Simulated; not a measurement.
# TePtSe (model structure): second-harmonic generation and kin

Aim: the second-order susceptibility of TePtSe (model structure), which has no centre of inversion. The cell was made here by substitution or stacking, whether or not such a phase is known.

Program: an electronic-structure code. Level of theory: DFT, PBE, plane-wave PAW, default files, scalar-relativistic, independent-particle optical response without local fields. Results are calculated unless marked as measured.

Most raw output is cut from this account.

### Step 1. The structure

The cell holds 3 atoms: 1 Pt, 1 Te and 1 Se. Its edges and angles: a = 3.852 Å, b = 3.852 Å, c = 28.796 Å, α = 90.0°, β = 90.0°, γ = 120.0°. The Te of the upper face replaced by Se in a single layer of Te2Pt. Vacuum lies along c. The height across the vacuum is the one that the program set for its solve, not the one typed.

Coordinates:

```cif
data_structure
_symmetry_space_group_name_H-M 'P 1'
_symmetry_Int_Tables_number 1
_cell_length_a 3.8523
_cell_length_b 3.8523
_cell_length_c 28.7965
_cell_angle_alpha 90.000
_cell_angle_beta 90.000
_cell_angle_gamma 120.000
_cell_volume 370.10
loop_
_atom_site_label
_atom_site_type_symbol
_atom_site_fract_x
_atom_site_fract_y
_atom_site_fract_z
_atom_site_occupancy
Pt1 Pt 0.33333 0.66667 0.32296 1
Te2 Te 0.66667 0.33333 0.27959 1
Se3 Se 0.00000 0.00000 0.36634 1
```

### Step 2. Relaxation

The structure was built or cut out here, so it is relaxed before any spectrum is computed.

This step: DFT, PBE, plane-wave PAW, default files, scalar-relativistic, relaxation.

Contents of input.yaml:

```yaml
crystal:
  lattice:
    - [3.85232524, 0.0, 0.0]
    - [-1.92616262, 3.33621152, 0.0]
    - [0.0, 0.0, 18.6005]
  atoms:
    - { symbol: Pt, position: [0.33333333, 0.66666667, 0.5] }
    - { symbol: Te, position: [0.66666667, 0.33333333, 0.43284462] }
    - { symbol: Se, position: [0.0, 0.0, 0.56715538] }
  periodic: [true, true, false]
kpoints:
  mp_grid: { grid: [8, 8, 1] }
scf:
  occupations: { method: fermi_dirac, width: 0.05 }
hamiltonian:
  xc: pbe
  pseudopotentials: { kind: paw }
output:
  forces: true
  stress: true
relax:
  f_tol: 0.02
  max_steps: 50
  cell: {}
```

The run is started by

```console
$ dft run input.yaml --threads 4 --pin off --max-ram 8192MiB --backend cpu --events-out ev --progress --plain --runs-dir out
```

It took 11 s on 4 threads of Intel Xeon 6975P-C (Granite Rapids), shared host; peak memory 0.74 GiB; 38 s of CPU time.

With the open boundary the program solves in a cell lengthened to 28.8 Å along the normal; volumes below are of that cell.

Relaxation path:

```csv
step,energy less that of the first step (eV),largest force component (eV/Å),volume (Å³)
1,0.0000,2.1355,370.10
2,-0.1752,0.8360,375.55
3,-0.2155,0.2525,374.99
4,-0.2192,0.0183,375.43
5,-0.2197,0.0338,377.24
6,-0.2198,0.0041,377.85
7*,-0.2201,0.0041,377.85
```

Relaxation steps marked * repeat the geometry before them on a plane-wave basis chosen anew for their cell, so energy and pressure can jump there.

Forces are held to the 6 operations that the run works with; a distortion that breaks them can't arise in this run.

```
cell as run  before  after  change
      a (Å)   3.852  3.892  +1.0 %
      b (Å)   3.852  3.892  +1.0 %
```

The atoms that moved most (Å, along periodic axes as changes of fractional coordinates times the final cell, across vacuum about the mean position):

| atom | dx | dy | dz | length |
| --- | --- | --- | --- | --- |
| Te2 | 0.000 | 0.000 | -0.119 | 0.119 |
| Se3 | 0.000 | 0.000 | 0.079 | 0.079 |
| Pt1 | 0.000 | 0.000 | 0.040 | 0.040 |

The relaxed structure:

```xyz
3
Lattice="3.8925 0.0000 0.0000 -1.9462 3.3710 0.0000 0.0000 0.0000 28.7965" Properties=species:S:1:pos:R:3
Pt    0.0000    2.2473    9.3399
Te    1.9462    1.1237    7.9324
Se    0.0000    0.0000   10.6285
```

The relaxation ends with a largest force component of 0.0041 eV/Å.

### Step 3. Ground state and bands

The self-consistent density comes first; it also tells whether there is a gap, which decides the occupations and the need for a Drude term.

This step: DFT, PBE, plane-wave PAW, default files, scalar-relativistic, ground state.

Contents of input.yaml:

```yaml
crystal:
  lattice:
    - [3.8924600384, 0.0, 0.0]
    - [-1.9462300192, 3.3709692764, 0.0]
    - [0.0, 0.0, 28.7964945828]
  atoms:
    - { symbol: Pt, position: [0.3333333333, 0.6666666667, 0.3243405876] }
    - { symbol: Te, position: [0.6666666667, 0.3333333333, 0.2754630999] }
    - { symbol: Se, position: [0.0, 0.0, 0.3690902839] }
  periodic: [true, true, false]
kpoints:
  mp_grid: { grid: [8, 8, 1] }
  band_path:
    path:
      - [0.0, 0.0, 0.0]
      - [0.5, 0.0, 0.0]
      - [0.33333333, 0.33333333, 0.0]
      - [0.0, 0.0, 0.0]
    npoints: 20
scf:
  occupations: { method: fermi_dirac, width: 0.05 }
  n_extra_bands: 7
hamiltonian:
  xc: pbe
  pseudopotentials: { kind: paw }
output:
  forces: true
  stress: true
  populations: true
  write_bands: true
```

Run time: 5.7 s. Hardware: 4 threads; peak memory 0.96 GiB; 21 s of CPU time.

This step gave:

```
free energy                  : -24973.1094 eV
Fermi energy                 : -4.744 eV
gap by band count            : 1.053 eV
electrons                    : 50
symmetry operations          : 6
gap on the path              : 1.032 eV
least direct gap on the path : 1.207 eV
```

There is a gap, 1.03 eV on the path.

### Step 4. Spectrum

With the density converged, the vertical transitions are summed over the zone.

This step: DFT, PBE, plane-wave PAW, default files, scalar-relativistic, independent-particle optical response without local fields.

input.yaml, the sections that differ from step 3:

```yaml
kpoints:
  mp_grid: { grid: [8, 8, 1] }
scf:
  occupations: { method: fixed }
output:
  optics:
    e_range: [0, 12]
    de: 0.05
    sigma: 0.1
    nscf_kmesh: { grid: [15, 15, 1] }
    bands: { spectra_wanted_up_to: 12 }
# crystal, hamiltonian: as in step 3
```

Run time: 33 s. Hardware: 4 threads; peak memory 1.5 GiB; 2.1 min of CPU time.

Read-outs, printed or worked out from the files:

```
static polarisability along x                         : 10.63 Å
onset (0.5 % absorbance, or the direct gap if higher) : 1.222 eV
strongest absorbance peak                             : 5.610 eV
peak absorbance                                       : 20.01 %
least direct gap on the mesh                          : 1.222 eV
bands summed                                          : 71
spectra valid up to                                   : 17.97 eV
program's estimate of the k-sum error in Im epsilon   : 0.11 %
electrons in the f-sum                                : 22.03
```

The absorbance of the free sheet, E ∥ x or y has structure finer than the step of the table below, so its rows give means over 0.25 eV, whole bins alone (the curve runs from 0 to 12 eV). Peaks (eV: height): 1.500: 16.9, 2.600: 16.1, 5.600: 20.0, 10.950: 12.8.

Table of absorbance of the free sheet, E ∥ x or y by photon energy; means over each step:

```csv
photon energy (eV),"absorbance of the free sheet, E ∥ x or y (%)"
0.75,0
1.00,0.402
1.25,8.54
1.50,15.7
1.75,14.8
2.00,12.2
2.25,9.45
2.50,14.1
2.75,13.3
3.00,10.1
3.25,9.48
3.50,9.98
3.75,6.86
4.00,6.90
4.25,5.73
4.50,5.53
4.75,7.74
5.00,9.34
5.25,13.9
5.50,17.9
5.75,16.3
6.00,14.6
6.25,13.5
6.50,10.9
6.75,7.96
7.00,5.34
7.25,5.30
7.50,5.51
7.75,4.75
8.00,5.01
8.25,5.20
8.50,5.62
8.75,6.73
9.00,8.03
9.25,8.05
9.50,6.89
9.75,7.25
10.00,8.32
10.25,10.4
10.50,9.82
10.75,9.53
11.00,11.5
11.25,9.72
11.50,9.69
11.75,7.47
```

### Step 5. Second-order susceptibility

The static χ(2) follows from first-order wave functions by the 2n+1 theorem, local fields included.

This step: DFT, PBE, plane-wave PAW, default files, scalar-relativistic, static second-order response by perturbation theory.

Edit input.yaml of step 4 so:

```diff
@@ -17,8 +17,3 @@
   pseudopotentials: { kind: paw }
-output:
-  optics:
-    e_range: [0, 12]
-    de: 0.05
-    sigma: 0.1
-    nscf_kmesh: { grid: [15, 15, 1] }
-    bands: { spectra_wanted_up_to: 12 }
+dielectric:
+  raman: true
```

It took 8.2 min on 4 threads; peak memory 3 GiB; 28 min of CPU time.

This step gave:

```
largest chi(2) component at low energy : 169.6 nm pm/V
```

Static second-order susceptibility; symmetry ties some of these components together, cell value times cell height. Chi2, by row:

```
component  χ(2) (nm·pm/V)
      xxy           169.6
      xxz           15.91
      yyy          -169.6
      yyz           15.91
```

### Step 6. What came out

* gap on the path: 1.03 eV
* least direct gap on the path: 1.21 eV
* static polarisability along x: 10.6 Å
* onset (0.5 % absorbance, or the direct gap if higher): 1.22 eV
* strongest absorbance peak: 5.61 eV
* peak absorbance: 20.0 %
* largest chi(2) component at low energy (second-order susceptibility): 170 nm pm/V

The largest component at low energy is 170 nm pm/V. In the base spectrum excitons and phonon-assisted transitions are missing, and so are local fields; PBE gaps are as a rule too small, which pulls the onset down and the polarisability up. In the base run ε includes the program's bounded estimate of what the bands above those summed add. Spin-orbit coupling is left out although heavy atoms are present. In the base run the cell is 28.8 Å high, and the in-plane polarisability is (ε − 1) times that height over 4π; a run in another cell uses its own height.

[Logs are printed without paths, hosts, clocks, repeated set-up lines and the standing remarks that a program may print on its own settings, such as how far it seeks lower states.]

[Hosts, paths, dates, database ids (printed as entryN), source tags and the programs' standing remarks are cut or masked in the printed files.]
